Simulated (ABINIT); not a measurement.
**LiGeN (P6_3mc): G0W0 with and without spin-orbit coupling**

Wanted: the effect of spin-orbit coupling on the quasiparticle gap of LiGeN (P6_3mc).

Method: PBE and many-body steps on it, plane waves, in ABINIT 10.8.3.

## 1. The starting structure

The structure is hexagonal, space group P6_3mc (No. 186). Conventional cell: a = 3.012 Å, b = 3.012 Å, c = 9.419 Å, α = 90.00°, β = 90.00°, γ = 120.00°. Li has 3 N at 2.18 Å nearest. Ge has 3 N at 2.00 Å nearest. Nearest to N lie 3 Ge at 2.00 Å and 3 Li at 2.18 Å. Farther neighbours and most contacts between anions are not listed.

The cell and positions are those that the Materials Project relaxed with its own functionals (PBE, PBE+U or r2SCAN), kept fixed.

## 2. Empty states on the mesh, 3×3×1 mesh, 72 bands

This step: ABINIT 10.8.3; DFT, PBE, plane waves, norm-conserving pseudopotentials.

The sums over transitions need many empty states on a uniform mesh; this step solves for them.

run.abi reads:

```
acell 3*1.0 Angstrom
rprim 
  3.012408535488 -0.000000000022 0.000000000000
  -1.506204267725 2.608822318321 0.000000000000
  0.000000000000 0.000000000000 9.419459000000
ntypat 3
znucl 3 32 7
natom 6
typat 1 1 2 2 3 3
xred 
  0.666666666667 0.333333333333 0.743392000000
  0.333333333333 0.666666666667 0.243392000000
  -0.000000000000 -0.000000000000 0.498023000000
  -0.000000000000 -0.000000000000 0.998023000000
  0.333333333333 0.666666666667 0.603223000000
  0.666666666667 0.333333333333 0.103223000000
pp_dirpath "pseudos"
pseudos "Li.upf, Ge.upf, N.upf"
ecut 56
ngkpt 3 3 1
nshiftk 1
shiftk 0 0 0
kptopt 1
chksymbreak 0
iscf -2
irdden 1
istwfk *1
nband 72
nbdbuf 6
tolwfr 1e-09
nstep 60
prtvol 0
indata_prefix "in"
outdata_prefix "out"
tmpdata_prefix "tmp"
```

On the command line:

```console
$ OMP_NUM_THREADS=1 mpirun -n 8 abinit run.abi > log
```

Numbers of over 12 decimals in the logs are rounded to 6 here.

Output:

```text
.Version 10.8.3 of ABINIT. v10.8.2 released Aug 2026.

 Symmetries : space group P6_3 m c (#186); Bravais hP (primitive hexag.)
[... echo of the input left out ...]
== DATASET  1 ==================================================================
-   mpi_nproc: 8, omp_nthreads: 1 (-1 if OMP is not activated)
-    --> not optimal distribution: autoparal keyword recommended in input file <--

--- !DatasetInfo
iteration_state: {dtset: 1, }
dimensions: {natom: 6, nkpt: 3, mband: 72, nsppol: 1, nspinor: 1, nspden: 1, mpw: 10115, }
cutoff_energies: {ecut:  56.0, pawecutdg:  -1.0, }
[...]
0.91353    0.92551    1.02286    1.04612    1.04612    1.11262    1.13445    1.13445
   1.17092    1.17092    1.18165    1.19567    1.19567    1.29386    1.33847    1.37991
 prteigrs : prtvol=0 or 1, do not print more k-points.

== END DATASET(S) ==============================================================
================================================================================

 -outvars: echo values of variables after computation  --------
            nband          72
             nkpt           3
          spgroup         186
 [... the other variables as echoed above ...]

 Calculation completed.
```

Run time: 32 s. Hardware: 8 MPI ranks of Arm Neoverse V1, shared host; peak memory 0.65 GiB.

This step gave:

```
gap                                                           : 2.628 eV
k of the valence top                                          : 0.3333, 0, 0
k of the conduction bottom                                    : 0.3333, 0.3333, 0
least direct gap                                              : 2.631 eV
k points computed                                             : 3
lowest point of the top converged band, above the valence top : 26.62 eV
```

On this mesh the gap is 2.628 eV.

The density comes from a self-consistent run that is not shown.

## 3. Screening, 3×3×1 mesh, 66 bands, screening to 98 eV

The RPA dielectric matrix is built and inverted for each q.

This step: RPA screening on PBE, plane waves, norm-conserving pseudopotentials.

Changes to run.abi since step 2:

```diff
@@ -24,10 +24,11 @@
 chksymbreak 0
-iscf -2
-irdden 1
 istwfk *1
-nband 72
-nbdbuf 6
-tolwfr 1e-09
-nstep 60
-prtvol 0
+occopt 1
+irdwfk 1
+optdriver 3
+nband 66
+ecuteps 3.6
+inclvkb 0
+awtr 1
+symchi 1
 indata_prefix "in"
```

Output:

```text
.Version 10.8.3 of ABINIT. v10.8.2 released Aug 2026.

 Symmetries : space group P6_3 m c (#186); Bravais hP (primitive hexag.)
[... echo of the input left out ...]
== DATASET  1 ==================================================================
-   mpi_nproc: 8, omp_nthreads: 1 (-1 if OMP is not activated)

--- !DatasetInfo
iteration_state: {dtset: 1, }
dimensions: {natom: 6, nkpt: 3, mband: 66, nsppol: 1, nspinor: 1, nspden: 1, mpw: 10115, }
cutoff_energies: {ecut:  56.0, pawecutdg:  -1.0, }
electrons: {nelect:   6.00000000E+01, charge:   0.00000000E+00, occopt:   1.00000000E+00, tsmear:   1.00000000E-02, }

 SCREENING: Calculation of the susceptibility and dielectric matrices

 Based on a program developped by R.W. Godby, V. Olevano, G. Onida, and L. Reining.
 Incorporated in ABINIT by V. Olevano, G.-M. Rignanese, and M. Torrent.
.Using double precision arithmetic ; gwpc =  8

[... cell and pseudopotentials left out ...]
--------------------------------------------------------------------------------

 ==== K-mesh for the wavefunctions ====
 Number of points in the irreducible wedge :     3
[... list of points left out ...]
 Together with 12 symmetry operations and time-reversal symmetry
 yields     9 points in the full Brillouin Zone.

 ==== Q-mesh for the screening function ====
 Number of points in the irreducible wedge :     3
[... list of points left out ...]
 Together with 12 symmetry operations and time-reversal symmetry
 yields     9 points in the full Brillouin Zone.

 setmesh: FFT mesh size selected  =    24x   24x   80
          total number of points  =        46080

 vcoul_init : cutoff-mode = AUXILIARY_FUNCTION
 q-points for optical limit:   1
     1)      0.000010    0.000020    0.000030

- screening: taking advantage of time-reversal symmetry
- Maximum band index for partially occupied states nbvw = 30
- Remaining bands to be divided among processors   nbcw = 36
- Number of bands treated by each node ~4

 Number of electrons calculated from density =   60.0000; Expected =   60.0000
 average of density, n =  0.120108
 r_s =    1.2573
 omega_plasma =   33.4303 [eV]

 calculating chi0 at frequencies [eV] :
  1    0.000000E+00    0.000000E+00
  2    0.000000E+00    3.343034E+01

--------------------------------------------------------------------------------
  q-point number  1        q = ( 0.000000, 0.000000, 0.000000) [r.l.u.]
--------------------------------------------------------------------------------
[... chi0 elements left out ...]
 For q-point:  0.000010 0.000020 0.000030
  dielectric constant =  15.2677
  dielectric constant without local fields =  17.2178

  Average fulfillment of the sum rule on Im[epsilon] for q-point    1 :     26.51  [%]
[... wings left out ...]
  q-point number  2        q = ( 0.333333, 0.000000, 0.000000) [r.l.u.]
--------------------------------------------------------------------------------
[... chi0 elements left out ...]
  Average fulfillment of the sum rule on Im[epsilon] for q-point    2 :     25.34  [%]

 [... 1 further q-points ...]
```

Elapsed: 8.2 s, on 8 MPI ranks; peak memory 1.3 GiB; 65 s of CPU time.

Numbers from this step:

* ε∞ with local fields, on this mesh, along the program's q direction: 15.27
* the same without local fields: 17.22
* plasma frequency: 33.43 eV
* plane waves in the screening matrix: 177

Local fields lower ε∞ by 11 %. On a Γ-centred mesh this coarse the value itself is usually too large, while a short band sum pulls it down.

## 4. Scalar-relativistic

The self-energy is evaluated for the states that the input lists, and the levels follow from it, in one-shot runs by the linearised quasiparticle equation.

This step: G0W0 on PBE, plane waves, norm-conserving pseudopotentials.

Changes to run.abi since step 3:

```diff
@@ -27,8 +27,19 @@
 irdwfk 1
-optdriver 3
+optdriver 4
 nband 66
+gwcalctyp 0
+ecutsigx 56
+symsigma 1
+nkptgw 3
+kptgw 
+  0.3333333333 0.0000000000 0.0000000000
+  0.3333333333 0.3333333333 0.0000000000
+  0.0000000000 0.0000000000 0.0000000000
+bdgw 
+  29 32
+  29 32
+  26 32
 ecuteps 3.6
-inclvkb 0
-awtr 1
-symchi 1
+irdscr 1
+ppmodel 1
 indata_prefix "in"
```

Output:

```text
.Version 10.8.3 of ABINIT. v10.8.2 released Aug 2026.

 Symmetries : space group P6_3 m c (#186); Bravais hP (primitive hexag.)
[... echo of the input left out ...]
== DATASET  1 ==================================================================
-   mpi_nproc: 8, omp_nthreads: 1 (-1 if OMP is not activated)

--- !DatasetInfo
iteration_state: {dtset: 1, }
dimensions: {natom: 6, nkpt: 3, mband: 66, nsppol: 1, nspinor: 1, nspden: 1, mpw: 10115, }
cutoff_energies: {ecut:  56.0, pawecutdg:  -1.0, }
electrons: {nelect:   6.00000000E+01, charge:   0.00000000E+00, occopt:   1.00000000E+00, tsmear:   1.00000000E-02, }

 SIGMA: Calculation of the GW corrections

 Based on a program developped by R.W. Godby, V. Olevano, G. Onida, and L. Reining.
 Incorporated in ABINIT by V. Olevano, G.-M. Rignanese, and M. Torrent.
.Using double precision arithmetic ; gwpc =  8

[... cell and pseudopotentials left out ...]
--------------------------------------------------------------------------------

 ==== K-mesh for the wavefunctions ====
 Number of points in the irreducible wedge :     3
[... list of points left out ...]
 Together with 12 symmetry operations and time-reversal symmetry
 yields     9 points in the full Brillouin Zone.

 ==== Q-mesh for screening function ====
 Number of points in the irreducible wedge :     3
[... list of points left out ...]
 Together with 12 symmetry operations and time-reversal symmetry
 yields     9 points in the full Brillouin Zone.

 vcoul_init : cutoff-mode = AUXILIARY_FUNCTION
 q-points for optical limit:   1
     1)      0.000010    0.000020    0.000030
 setmesh: FFT mesh size selected  =    36x   36x  120
          total number of points  =       155520

 Number of electrons calculated from density =   60.0000; Expected =   60.0000
 average of density, n =  0.120108
 r_s =    1.2573
 omega_plasma =   33.4303 [eV]

 === KS Band Gaps ===
  >>>> For spin  1
   Minimum direct gap =   2.6309 [eV], located at k-point      :   0.3333  0.3333  0.0000
   Fundamental gap    =   2.6282 [eV], Top of valence bands at :   0.3333  0.0000  0.0000
                                       Bottom of conduction at :   0.3333  0.3333  0.0000
 SIGMA fundamental parameters:
 PLASMON POLE MODEL  1
 number of plane-waves for SigmaX                10115
 number of plane-waves for SigmaC and W            177
 number of plane-waves for wavefunctions         10115
 number of bands                                    66
 number of independent spin polarizations            1
 number of spinorial components                      1
 number of k-points in IBZ                           3
 number of q-points in IBZ                           3
 number of symmetry operations                      12
 number of k-points in BZ                            9
 number of q-points in BZ                            9
 number of frequencies for dSigma/dE                 9
 frequency step for dSigma/dE [eV]                0.25
 number of omega for Sigma on real axis              0
 max omega for Sigma on real axis  [eV]           0.00
 zcut for avoiding poles [eV]                     0.10

 EPSILON^-1 parameters (SCR file):
 dimension of the eps^-1 matrix on file            177
 dimension of the eps^-1 matrix used               177
 number of plane-waves for wavefunctions         10115
 number of bands                                    66
 number of q-points in IBZ                           3
 number of frequencies                               2
 number of real frequencies                          1
 number of imag frequencies                          1

 matrix elements of self-energy operator (all in [eV])

 Perturbative Calculation

--- !SelfEnergy_ee
iteration_state: {dtset: 1, }
kpoint     : [   0.333,    0.000,    0.000, ]
spin       : 1
KS_gap     :    2.900
QP_gap     :    3.499
Delta_QP_KS:    0.599
data: !SigmaeeData |
     Band     E0 <VxcDFT>   SigX SigC(E0)      Z dSigC/dE  Sig(E)    E-E0       E
       29   4.000 -12.709 -15.847   3.057   0.789  -0.268 -12.772  -0.064   3.936
       30   5.238 -14.916 -17.813   3.222   0.781  -0.280 -14.662   0.254   5.492
       31   8.139 -12.586  -7.956  -3.577   0.810  -0.235 -11.733   0.852   8.991
       32   8.468 -12.440  -7.747  -3.613   0.809  -0.237 -11.567   0.873   9.340

--- !SelfEnergy_ee
iteration_state: {dtset: 1, }
kpoint     : [   0.333,    0.333,    0.000, ]
spin       : 1
KS_gap     :    2.631
QP_gap     :    3.271
Delta_QP_KS:    0.640
data: !SigmaeeData |
     Band     E0 <VxcDFT>   SigX SigC(E0)      Z dSigC/dE  Sig(E)    E-E0       E
       29   4.115 -12.459 -15.170   2.553   0.801  -0.249 -12.586  -0.127   3.988
       30   5.236 -14.077 -16.485   2.542   0.795  -0.257 -13.971   0.106   5.342
[...]
--- !SelfEnergy_ee
iteration_state: {dtset: 1, }
kpoint     : [   0.000,    0.000,    0.000, ]
spin       : 1
KS_gap     :    2.868
QP_gap     :    3.407
Delta_QP_KS:    0.539
data: !SigmaeeData |
     Band     E0 <VxcDFT>   SigX SigC(E0)      Z dSigC/dE  Sig(E)    E-E0       E
[...]
30   5.111 -15.074 -18.089   3.406   0.773  -0.294 -14.771   0.303   5.413
       31   7.979 -12.967  -8.137  -3.787   0.807  -0.240 -12.125   0.841   8.820
       32   8.934 -14.060  -8.662  -3.912   0.801  -0.248 -12.870   1.191  10.125

 New Fermi energy :        2.591829E-01 Ha ,    7.052725E+00 eV

 === QP Band Gaps ===
  >>>> For spin  1
   Minimum direct gap =   3.2713 [eV], located at k-point      :   0.3333  0.3333  0.0000
   Fundamental gap    =   3.1214 [eV], Top of valence bands at :   0.3333  0.0000  0.0000
                                       Bottom of conduction at :   0.3333  0.3333  0.0000

== END DATASET(S) ==============================================================
================================================================================

 -outvars: echo values of variables after computation  --------
           etotal      0.0000000000E+00
            nband          66
             nkpt           3
          spgroup         186
 [... the other variables as echoed above ...]

 Calculation completed.
```

It took 8.1 s on 8 MPI ranks; peak memory 1.4 GiB.

This step gave:

```yaml
g0w0_gap_on_the_points_computed: 3.121 eV
starting_gap_on_the_mesh: 2.628 eV
k_of_the_valence_top: 0.3333, 0, 0
k_of_the_conduction_bottom: 0.3333, 0.3333, 0
z_at_the_valence_top: 0.781
z_at_the_conduction_bottom: 0.807
least_direct_g0w0_gap_on_the_computed_points: 3.271 eV
```

The gap on the mesh goes from 2.63 eV to 3.12 eV, a correction of +0.49 eV.

## 5. Empty states on the mesh, 3×3×1 mesh, 144 bands

This step: DFT, PBE with spin-orbit coupling, plane waves, norm-conserving pseudopotentials.

Changes to run.abi since step 4:

```diff
@@ -19,2 +19,3 @@
 ecut 56
+nspinor 2
 ngkpt 3 3 1
@@ -24,22 +25,10 @@
 chksymbreak 0
+iscf -2
+irdden 1
 istwfk *1
-occopt 1
-irdwfk 1
-optdriver 4
-nband 66
-gwcalctyp 0
-ecutsigx 56
-symsigma 1
-nkptgw 3
-kptgw 
-  0.3333333333 0.0000000000 0.0000000000
-  0.3333333333 0.3333333333 0.0000000000
-  0.0000000000 0.0000000000 0.0000000000
-bdgw 
-  29 32
-  29 32
-  26 32
-ecuteps 3.6
-irdscr 1
-ppmodel 1
+nband 144
+nbdbuf 12
+tolwfr 1e-09
+nstep 60
+prtvol 0
 indata_prefix "in"
```

Output:

```text
.Version 10.8.3 of ABINIT. v10.8.2 released Aug 2026.

 Symmetries : space group P6_3 m c (#186); Bravais hP (primitive hexag.)
[... echo of the input left out ...]
== DATASET  1 ==================================================================
-   mpi_nproc: 8, omp_nthreads: 1 (-1 if OMP is not activated)
-    --> not optimal distribution: autoparal keyword recommended in input file <--

--- !DatasetInfo
iteration_state: {dtset: 1, }
dimensions: {natom: 6, nkpt: 3, mband: 144, nsppol: 1, nspinor: 2, nspden: 1, mpw: 10115, }
cutoff_energies: {ecut:  56.0, pawecutdg:  -1.0, }
[...]
1.16983    1.16983    1.17194    1.17194    1.18192    1.18192    1.19555    1.19555
   1.19584    1.19584    1.29391    1.29391    1.33849    1.33852    1.38083    1.38475
 prteigrs : prtvol=0 or 1, do not print more k-points.

== END DATASET(S) ==============================================================
================================================================================

 -outvars: echo values of variables after computation  --------
            nband         144
             nkpt           3
          spgroup         186
 [... the other variables as echoed above ...]

 Calculation completed.
```

Run time: 3.2 min. Hardware: 8 MPI ranks; peak memory 0.76 GiB; 22 min of CPU time.

Numbers from this step:

```
gap                                                           : 2.593 eV
k of the valence top                                          : 0.3333, 0, 0
k of the conduction bottom                                    : 0.3333, 0.3333, 0
least direct gap                                              : 2.608 eV
k points computed                                             : 3
lowest point of the top converged band, above the valence top : 26.64 eV
```

On this mesh the gap is 2.593 eV.

The density comes from a self-consistent run that is not shown, made with spin-orbit coupling and fully relativistic files.

## 6. Screening, 3×3×1 mesh, 132 bands, screening to 98 eV

This step: RPA screening on PBE with spin-orbit coupling, plane waves, norm-conserving pseudopotentials.

Changes to run.abi since step 5:

```diff
@@ -25,10 +25,11 @@
 chksymbreak 0
-iscf -2
-irdden 1
 istwfk *1
-nband 144
-nbdbuf 12
-tolwfr 1e-09
-nstep 60
-prtvol 0
+occopt 1
+irdwfk 1
+optdriver 3
+nband 132
+ecuteps 3.6
+inclvkb 0
+awtr 1
+symchi 1
 indata_prefix "in"
```

Output:

```text
.Version 10.8.3 of ABINIT. v10.8.2 released Aug 2026.

 Symmetries : space group P6_3 m c (#186); Bravais hP (primitive hexag.)
[... echo of the input left out ...]
== DATASET  1 ==================================================================
-   mpi_nproc: 8, omp_nthreads: 1 (-1 if OMP is not activated)

--- !DatasetInfo
iteration_state: {dtset: 1, }
dimensions: {natom: 6, nkpt: 3, mband: 132, nsppol: 1, nspinor: 2, nspden: 1, mpw: 10115, }
cutoff_energies: {ecut:  56.0, pawecutdg:  -1.0, }
electrons: {nelect:   6.00000000E+01, charge:   0.00000000E+00, occopt:   1.00000000E+00, tsmear:   1.00000000E-02, }

 SCREENING: Calculation of the susceptibility and dielectric matrices

 Based on a program developped by R.W. Godby, V. Olevano, G. Onida, and L. Reining.
 Incorporated in ABINIT by V. Olevano, G.-M. Rignanese, and M. Torrent.
.Using double precision arithmetic ; gwpc =  8

[... cell and pseudopotentials left out ...]
--------------------------------------------------------------------------------

 ==== K-mesh for the wavefunctions ====
 Number of points in the irreducible wedge :     3
[... list of points left out ...]
 Together with 12 symmetry operations and time-reversal symmetry
 yields     9 points in the full Brillouin Zone.

 ==== Q-mesh for the screening function ====
 Number of points in the irreducible wedge :     3
[... list of points left out ...]
 Together with 12 symmetry operations and time-reversal symmetry
 yields     9 points in the full Brillouin Zone.

 setmesh: FFT mesh size selected  =    24x   24x   80
          total number of points  =        46080

 vcoul_init : cutoff-mode = AUXILIARY_FUNCTION
 q-points for optical limit:   1
     1)      0.000010    0.000020    0.000030

- screening: taking advantage of time-reversal symmetry
- Maximum band index for partially occupied states nbvw = 60
- Remaining bands to be divided among processors   nbcw = 72
- Number of bands treated by each node ~9

 Number of electrons calculated from density =   60.0000; Expected =   60.0000
 average of density, n =  0.120108
 r_s =    1.2573
 omega_plasma =   33.4303 [eV]

 calculating chi0 at frequencies [eV] :
  1    0.000000E+00    0.000000E+00
  2    0.000000E+00    3.343034E+01

--------------------------------------------------------------------------------
  q-point number  1        q = ( 0.000000, 0.000000, 0.000000) [r.l.u.]
--------------------------------------------------------------------------------
[... chi0 elements left out ...]
 For q-point:  0.000010 0.000020 0.000030
  dielectric constant =  15.2677
  dielectric constant without local fields =  17.2175

  Average fulfillment of the sum rule on Im[epsilon] for q-point    1 :     26.51  [%]
[... wings left out ...]
  q-point number  2        q = ( 0.333333, 0.000000, 0.000000) [r.l.u.]
--------------------------------------------------------------------------------
[... chi0 elements left out ...]
  Average fulfillment of the sum rule on Im[epsilon] for q-point    2 :     25.35  [%]

 [... 1 further q-points ...]
```

It took 46 s on 8 MPI ranks; peak memory 3.5 GiB.

Numbers from this step:

```
ε∞ with local fields, on this mesh, along the program's q direction : 15.27
the same without local fields                                       : 17.22
plasma frequency                                                    : 33.43 eV
plane waves in the screening matrix                                 : 177
```

(Continued in part 2 of 2.)

[Paths, hosts, dates, memory and timing lines, banners, echoed tables and standing remarks are left out of the program output.]

[Logs are printed without paths, hosts, clocks, repeated set-up lines and the standing remarks that a program may print on its own settings, such as how far it seeks lower states.]

[Runs of the session that timed out or met a known fault of the program may be left out.]

[Hosts, paths, dates, database ids (printed as entryN), source tags and the programs' standing remarks are cut or masked in the printed files.]

[G0W0 gaps are taken among the corrected bands and points alone; a level outside them can change the order at an edge.]

[Where the unnamed code stands beside ABINIT at settings called matched, ABINIT's density can come from a denser mesh and the files from another edition; pairs whose starting gaps differed by over 0.03 eV were left out, so agreement reads better than it is.]
